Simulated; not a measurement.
## Band gap of BaTiO3 (Barioperovskite) from density functionals to GW

Wanted: a ladder of band gaps for BaTiO3 (Barioperovskite), cheapest first.

Method: density functionals, hybrids and G0W0, plane waves, PAW.

Report form: the programs' logs are mostly left out.

In doubt: the elements are of a kind flagged for part-filled d or f shells, though by formal charges that shell is empty here, so the flag may not apply; masses and optical values from hybrid runs of this build are listed as unsure (steps 7, 8), which bears on the screening that GW takes from such a start.

## 1. Starting point

It takes space group Amm2 (No. 38, orthorhombic). Conventional cell: a = 3.986 Å, b = 5.674 Å, c = 5.690 Å, α = 90.00°, β = 90.00°, γ = 90.00°. Nearest to Ba lie 12 O at 2.77 to 2.92 Å. Nearest to Ti lie 6 O at 1.93 to 2.09 Å. Nearest to O lie 2 Ti at 2.00 Å and 4 Ba at 2.77 to 2.92 Å. Nearest to O lie 2 Ti at 1.93 to 2.09 Å and 4 Ba at 2.81 to 2.84 Å. Farther neighbours and most contacts between anions are not listed.

The cell and positions come from the Crystallography Open Database and are kept as given unless a step says otherwise. Spin-orbit coupling is left out unless a step names it.

## 2. LDA on the 6×6×6 mesh

The cheap functional maps the bands first; the places of the edges decide which points the dearer methods must see.

This step: DFT, LDA, plane waves, PAW; PAW set soft_1.

input.yaml

```yaml
crystal:
  lattice:
    - [3.9855, 0.0, 0.0]
    - [0.0, 2.8369, 2.84515]
    - [0.0, -2.8369, 2.84515]
  atoms:
    - { symbol: Ba, position: [0.0, 0.0, 0.0] }
    - { symbol: Ti, position: [0.5, 0.5124, 0.5124] }
    - { symbol: O, position: [0.0, 0.4874, 0.4874] }
    - { symbol: O, position: [0.5, 0.50524, 0.99184] }
    - { symbol: O, position: [0.5, 0.99184, 0.50524] }
kpoints:
  mp_grid: { grid: [6, 6, 6] }
  band_path:
    path:
      - [[0.0, 0.0, 0.0], [0.0, 0.5, 0.5], [0.0, 0.50144773, 0.49855227]]
      - [[0.0, 0.49855227, -0.49855227], [0.0, 0.0, 0.0], [0.5, 0.0, 0.0], [0.5, 0.49855227, -0.49855227]]
      - [[0.5, 0.50144773, 0.49855227], [0.5, 0.5, 0.5], [0.0, 0.5, 0.5]]
      - [[0.0, 0.0, 0.0], [0.0, 0.5, 0.0], [0.5, 0.5, 0.0], [0.5, 0.0, 0.0], [0.5, 0.5, 0.5]]
    npoints: 10
hamiltonian:
  xc: lda
  pseudopotentials: { kind: paw, paw: { folder: soft_1 }, xc_functional: pbe }
scf:
  occupations: { method: fermi_dirac, width: 0.02 }
  n_extra_bands: 5
output:
  eigenvalues: true
  write_density: true
  write_potential: true
  elf: true
  volumetric_format: npy
```

Run with:

```
> dft run input.yaml --threads 4 --pin off --max-ram 138240MiB --backend cuda --events-out ev --progress --plain --runs-dir out --devices 1 --max-vram 26GiB
```

Elapsed: 7.5 s, on 1 × NVIDIA H100 80GB HBM3 (shared by 3 runs) with 4 threads of AMD EPYC 7R13 (Zen 3), shared host; peak memory 0.93 GiB; 4.3 s of CPU time.

This step gave:

```yaml
filled_bands: 20
gap: 1.830 eV
valence_top_at: A_0
conduction_bottom_at: Γ
least_direct_gap: 1.988 eV
```

The gap is indirect, with the least direct gap 0.16 eV higher.

## 3. LDA+SOC on the 6×6×6 mesh

The many-body steps leave out spin-orbit coupling, so its effect is taken from a two-component run, with twice the bands.

This step: DFT, LDA with spin-orbit coupling, plane waves, PAW; PAW set soft_1.

input.yaml, the sections that differ from step 2:

```yaml
kpoints:
  mp_grid: { grid: [6, 6, 6] }
  band_path:
    path:
      - [0.0, 0.0, 0.0]
      - [0.0, 0.5, 0.5]
      - [0.5, 0.0, 0.0]
      - [0.5, 0.49855227, -0.49855227]
      - [0.5, 0.50144773, 0.49855227]
    npoints: 1
hamiltonian:
  xc: lda
  pseudopotentials: { kind: paw_fr, paw: { folder: soft_1 }, xc_functional: pbe }
scf:
  occupations: { method: fixed }
  n_extra_bands: 10
magnetization:
  noncollinear: true
  spin_orbit: true
# crystal, output: as in step 2
```

The job ended after 19 s (1 × NVIDIA H100 80GB HBM3 (shared by 3 runs) with 4 threads; peak memory 1.1 GiB; 28 s of CPU time).

This step gave:

```
gap                  : 1.825 eV
valence top at       : A_0
conduction bottom at : Γ
least direct gap     : 1.953 eV
```

The gap is that of LDA.

## 4. HSE06 on the 4×4×4 mesh

The screened hybrid is the usual rung above semilocal functionals: a quarter of exact exchange, cut off beyond a few ångström.

This step: DFT, HSE06, plane waves, PAW; PAW set soft_1.

input.yaml: that of step 3 with these lines changed.

```diff
@@ -12,3 +12,3 @@
 kpoints:
-  mp_grid: { grid: [6, 6, 6] }
+  mp_grid: { grid: [4, 4, 4] }
   band_path:
@@ -22,15 +22,8 @@
 hamiltonian:
-  xc: lda
-  pseudopotentials: { kind: paw_fr, paw: { folder: soft_1 }, xc_functional: pbe }
+  xc: hse06
+  pseudopotentials: { kind: paw, paw: { folder: soft_1 } }
 scf:
   occupations: { method: fixed }
-  n_extra_bands: 10
-magnetization:
-  noncollinear: true
-  spin_orbit: true
+  n_extra_bands: 5
 output:
   eigenvalues: true
-  write_density: true
-  write_potential: true
-  elf: true
-  volumetric_format: npy
```

It took 23 s on 1 × NVIDIA H100 80GB HBM3 (shared by 3 runs) with 4 threads; peak memory 1.2 GiB; 19 s of CPU time.

This step gave:

```
gap                  : 3.313 eV
valence top at       : A_0
conduction bottom at : Γ
least direct gap     : 3.470 eV
```

The gap stands +1.48 eV against LDA.

## 5. HSE06+SOC on the 4×4×4 mesh

This step: DFT, HSE06 with spin-orbit coupling, plane waves, PAW; PAW set soft_1.

input.yaml: that of step 4 with these lines changed.

```diff
@@ -23,6 +23,9 @@
   xc: hse06
-  pseudopotentials: { kind: paw, paw: { folder: soft_1 } }
+  pseudopotentials: { kind: paw_fr, paw: { folder: soft_1 } }
 scf:
   occupations: { method: fixed }
-  n_extra_bands: 5
+  n_extra_bands: 10
+magnetization:
+  noncollinear: true
+  spin_orbit: true
 output:
```

Elapsed: 52 s, on 1 × NVIDIA H100 80GB HBM3 (shared by 3 runs) with 4 threads; peak memory 1.9 GiB.

This step gave:

| Property | Result |
| --- | --- |
| gap | 3.307 eV |
| valence top at | A_0 |
| conduction bottom at | Γ |
| least direct gap | 3.428 eV |

The gap stands −0.01 eV against HSE06.

## 6. G0W0@LDA, 6×6×6 mesh, 648 empty bands, screening to 270 eV, hard PAW files

G0W0 replaces the xc potential by the self-energy, built once from these orbitals. Only a window of levels is corrected, while the sums run over the empty bands that the input names. This step takes hard PAW files.

This step: G0W0 on LDA, plane waves, PAW.

input.yaml

```yaml
crystal:
  lattice:
    - [3.9855, 0.0, 0.0]
    - [0.0, 2.8369, 2.84515]
    - [0.0, -2.8369, 2.84515]
  atoms:
    - { symbol: Ba, position: [0.0, 0.0, 0.0] }
    - { symbol: Ti, position: [0.5, 0.5124, 0.5124] }
    - { symbol: O, position: [0.0, 0.4874, 0.4874] }
    - { symbol: O, position: [0.5, 0.50524, 0.99184] }
    - { symbol: O, position: [0.5, 0.99184, 0.50524] }
kpoints:
  mp_grid: { grid: [6, 6, 6] }
hamiltonian:
  xc: lda
  pseudopotentials: { kind: paw, source: dft }
scf:
  occupations: { method: fixed }
gw:
  n_empty_bands: 648
  ecut_chi: 270.0
  qp_bands: [v2, c2]
  qp_kpoints: band_edges
  screening: { model: contour_deformation }
```

Run time: 8.3 min. Hardware: 1 × NVIDIA H100 80GB HBM3 (shared by 3 runs) with 4 threads; peak memory 7.4 GiB.

Numbers from this step:

```yaml
bands_summed: 668
rpa_eps_infinity_on_this_mesh_eigenvalues: 6.188, 6.299, 6.418
plane_waves_in_the_screening_matrix: 623
g0w0_gap_on_the_mesh: 3.498 eV
k_of_the_valence_top: -0.5, -0.5, -0.5
k_of_the_conduction_bottom: 0, 0, 0
starting_gap_on_the_mesh: 1.822 eV
least_direct_g0w0_gap_on_the_computed_points: 3.676 eV
```

The gap on the mesh goes from 1.82 eV to 3.50 eV, a correction of +1.68 eV. Between the two edge states, bare exchange in place of the xc potential would open the gap by 12.72 eV, and correlation takes back 11.04 eV.

## 7. G0W0@HSE06, 6×6×6 mesh, 382 empty bands, screening to 190 eV, hard PAW files

One-shot GW remembers its start. Another functional's orbitals and levels show by how much. Bands and cutoff are not those of the step before, so part of the change comes from them.

This step: G0W0 on HSE06, plane waves, PAW.

input.yaml: that of step 6 with these lines changed.

```diff
@@ -14,3 +14,3 @@
 hamiltonian:
-  xc: lda
+  xc: hse06
   pseudopotentials: { kind: paw, source: dft }
@@ -19,4 +19,4 @@
 gw:
-  n_empty_bands: 648
-  ecut_chi: 270.0
+  n_empty_bands: 382
+  ecut_chi: 190.0
   qp_bands: [v2, c2]
```

Wall time 6 min (1 × NVIDIA H100 80GB HBM3 (shared by 3 runs) with 4 threads); peak memory 4.9 GiB; 9.7 min of CPU time.

This step gave:

```yaml
bands_summed: 402
rpa_eps_infinity_on_this_mesh_eigenvalues: 4.500, 4.556, 4.603
plane_waves_in_the_screening_matrix: 389
g0w0_gap_on_the_mesh: 3.645 eV
k_of_the_valence_top: -0.5, -0.5, -0.5
k_of_the_conduction_bottom: 0, 0, 0
starting_gap_on_the_mesh: 3.312 eV
least_direct_g0w0_gap_on_the_computed_points: 3.849 eV
```

Against the run with 6×6×6 mesh, 648 empty bands, screening to 270 eV, hard PAW files on LDA, the gap moves by +0.15 eV, while the start moved by +1.49 eV.

## 8. G0W0@PBE0, 6×6×6 mesh, 382 empty bands, screening to 190 eV, hard PAW files

This step: G0W0 on PBE0, plane waves, PAW.

input.yaml: that of step 7 with these lines changed.

```diff
@@ -14,3 +14,3 @@
 hamiltonian:
-  xc: hse06
+  xc: pbe0
   pseudopotentials: { kind: paw, source: dft }
```

The job ended after 6.4 min (1 × NVIDIA H100 80GB HBM3 (shared by 3 runs) with 4 threads; peak memory 4.7 GiB; 10 min of CPU time).

This step gave:

* bands summed: 402
* RPA ε∞ on this mesh (eigenvalues): 4.199, 4.246, 4.284
* plane waves in the screening matrix: 389
* G0W0 gap on the mesh: 3.910 eV
* k of the valence top: -0.5, -0.5, -0.5
* k of the conduction bottom: 0, 0, 0
* starting gap on the mesh: 4.056 eV
* least direct G0W0 gap on the computed points: 4.106 eV

Against the run with 6×6×6 mesh, 382 empty bands, screening to 190 eV, hard PAW files on HSE06, the gap moves by +0.27 eV, while the start moved by +0.74 eV.

## 9. Gap and cost by level

Times are wall times on 1 × NVIDIA H100 80GB HBM3 (shared by 3 runs) with 4 threads of AMD EPYC 7R13 (Zen 3), shared host, good to a factor of about two. G0W0 rows are gaps on the mesh, lowered by the amount that the mesh misses the start's edges, a rough step that assumes the same correction there, and left as they are where G0W0 moved an edge; those marked * are gaps on the mesh alone. Each GW time includes its own self-consistent start, and the row with a band path holds that path's cost.

| level | mesh | empty bands, cutoff | gap (eV) | least direct gap (eV) | time |
| --- | --- | --- | --- | --- | --- |
| LDA | 6×6×6 | - | 1.83 | 1.99 | 7.5 s |
| LDA+SOC | 6×6×6 | - | 1.83 | 1.95 | 19 s |
| HSE06 | 4×4×4 | - | 3.31 | 3.47 | 23 s |
| HSE06+SOC | 4×4×4 | - | 3.31 | 3.43 | 52 s |
| G0W0@LDA | 6×6×6 | 648, 270 eV | 3.50 | - | 8.3 min |
| G0W0@HSE06 | 6×6×6 | 382, 190 eV | 3.64 | - | 6 min |
| G0W0@PBE0* | 6×6×6 | 382, 190 eV | 3.91 | - | 6.4 min |

## 10. Summary of results

```json
{
  "LDA": "1.83 eV",
  "LDA+SOC": "1.83 eV",
  "HSE06": "3.31 eV",
  "HSE06+SOC": "3.31 eV",
  "G0W0@LDA": "3.50 eV (668 bands)",
  "G0W0@HSE06": "3.64 eV (402 bands)",
  "G0W0@PBE0": "3.91 eV (402 bands, on the mesh alone)",
  "how G0W0 is read": "gap on the mesh, lowered by the amount that the mesh misses the start's edges, a rough step that assumes the same correction there",
  "known limits": "not at the basis limit; no spin-orbit coupling"
}
```

The lowest rung within 0.25 eV of G0W0@LDA is HSE06 (3.31 eV), though that yardstick moves with the start of G0W0. Of the functionals, HSE06 lies nearest G0W0@LDA (−0.19 eV), at 0.047 times its time. The G0W0 values span 0.41 eV over their starting points, which themselves span 2.23 eV; the highest and lowest are at different counts of bands, so the spread is not like for like. Spin-orbit coupling changes the LDA gap by −0.004 eV; only rows marked SOC hold it. The G0W0 rows differ in bands and cutoff, so their differences hold a basis part of either sign. Bands and cutoff are finite, so the gap is not at the basis limit. The miss can reach some tenths of an eV and take either sign; the mesh is an error of its own.

[Paths, hosts, dates, memory and timing lines, banners, echoed tables and standing remarks are left out of the program output.]

[Logs are printed without paths, hosts, clocks, repeated set-up lines and the standing remarks that a program may print on its own settings, such as how far it seeks lower states.]

[Runs of the session that timed out or met a known fault of the program may be left out.]

[Cells called generated may have been cut or substituted from an entry of the Crystallography Open Database or the Materials Project.]

[Hosts, paths, dates, database ids (printed as entryN), source tags and the programs' standing remarks are cut or masked in the printed files.]
